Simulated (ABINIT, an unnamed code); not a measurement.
ZnSe (Stilleite), treated twice.

Symmetry: F-43m, No. 216, cubic system. Conventional cell: a = 5.668 Å, b = 5.668 Å, c = 5.668 Å, α = 90.00°, β = 90.00°, γ = 90.00°. Zn has 4 Se at 2.45 Å nearest. Nearest to Se lie 4 Zn at 2.45 Å. Farther neighbours and most contacts between anions are not listed.

```
Zn Se
1.0
     0.00000    2.83380    2.83380
     2.83380    0.00000    2.83380
     2.83380    2.83380    0.00000
Zn Se
1 1
Direct
  0.00000 0.00000 0.00000
  0.25000 0.25000 0.25000
```

The cell and positions come from the Crystallography Open Database and are kept as given unless a step says otherwise.

The first (ABINIT, G0W0 on PBE, norm-conserving files, 4×4×4 mesh, 141 bands, screening to 176.9 eV, Godby-Needs plasmon pole) moved the gap on the mesh from 1.29 eV to 2.01 eV.

What gap does the second give (ABINIT, G0W0 on PBE, norm-conserving files, 4×4×4 mesh, 314 bands, screening to 272.1 eV, Godby-Needs plasmon pole)?

2.01 eV, that is +0.001 eV from the first. More bands and a higher cutoff deepen the correlation part, unequally for the two edges.

In the G0W0 run levels were corrected at 1 k point alone, so a gap called «on the mesh» is the least over those, and an edge elsewhere would be missed.

The 4×4×4 mesh is coarse for this cell, which bears on the long-range parts of exchange and screening.

Measured cost of this study's runs, whether or not they are used above (ABINIT, PBE, ZnSe, 2 atoms, cutoff 48 Ha), all on 4 MPI ranks of Intel Xeon Platinum 8259CL at 2.50GHz (Skylake/Cascade Lake), shared host:

| run | k-mesh | bands | screening cutoff | frequencies | wall time |
| --- | --- | --- | --- | --- | --- |
| SCF | 6×6×6 | – | – | – | 72 s |
| states at fixed density | 4×4×4 | 322 | – | – | 4.9 min |
| screening | 4×4×4 | 141 | 6.5 Ha | plasmon pole | 3.8 min |
| G0W0 self-energy | 4×4×4 | 141 | 6.5 Ha | plasmon pole | 21 s |
| screening | 4×4×4 | 314 | 10 Ha | plasmon pole | 17 min |
| G0W0 self-energy | 4×4×4 | 314 | 10 Ha | plasmon pole | 85 s |

Each time is that of one step. Some steps read the files of earlier runs, which need not all be listed here.

[Paths, hosts, dates, memory and timing lines, banners, echoed tables and standing remarks are left out of the program output.]

[Logs are printed without paths, hosts, clocks, repeated set-up lines and the standing remarks that a program may print on its own settings, such as how far it seeks lower states.]

[Runs of the session that timed out or met a known fault of the program may be left out.]

[Hosts, paths, dates, database ids (printed as entryN), source tags and the programs' standing remarks are cut or masked in the printed files.]

[G0W0 gaps are taken among the corrected bands and points alone; a level outside them can change the order at an edge.]

[Where the unnamed code stands beside ABINIT at settings called matched, ABINIT's density can come from a denser mesh and the files from another edition; pairs whose starting gaps differed by over 0.03 eV were left out, so agreement reads better than it is.]
